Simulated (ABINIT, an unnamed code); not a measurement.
An input for ABINIT 10.8.3.22 (patched build) (AlN (F-43m)):

```
acell 3*1.0 Angstrom
rprim 
  -0.000000000000 2.183993559600 2.183993559600
  2.183993559600 -0.000000000000 2.183993559600
  2.183993559600 2.183993559600 -0.000000000000
ntypat 2
znucl 13 7
natom 2
typat 1 2
xred 
  0.000000000000 0.000000000000 0.000000000000
  0.750000000000 0.750000000000 0.750000000000
pp_dirpath "pseudos"
pseudos "Al.upf, N.upf"
ecut 36
ngkpt 8 8 8
nshiftk 1
shiftk 0 0 0
kptopt 1
chksymbreak 0
istwfk *1
occopt 1
irdwfk 1
optdriver 3
nband 29
ecuteps 5.2
inclvkb 2
awtr 1
symchi 1
indata_prefix "in"
outdata_prefix "out"
tmpdata_prefix "tmp"
```

```sh
abinit run.abi > log
```

Question: Estimate wall time and host memory on 1 MPI rank of Arm Neoverse V1, shared host.

It took 1.8 min; on shared hardware allow 55 s to 3.7 min. Peak host memory was 0.28 GiB.

[Paths, hosts, dates, memory and timing lines, banners, echoed tables and standing remarks are left out of the program output.]

[Logs are printed without paths, hosts, clocks, repeated set-up lines and the standing remarks that a program may print on its own settings, such as how far it seeks lower states.]

[Runs of the session that timed out or met a known fault of the program may be left out.]

[Hosts, paths, dates, database ids (printed as entryN), source tags and the programs' standing remarks are cut or masked in the printed files.]

[G0W0 gaps are taken among the corrected bands and points alone; a level outside them can change the order at an edge.]

[Where the unnamed code stands beside ABINIT at settings called matched, ABINIT's density can come from a denser mesh and the files from another edition; pairs whose starting gaps differed by over 0.03 eV were left out, so agreement reads better than it is.]
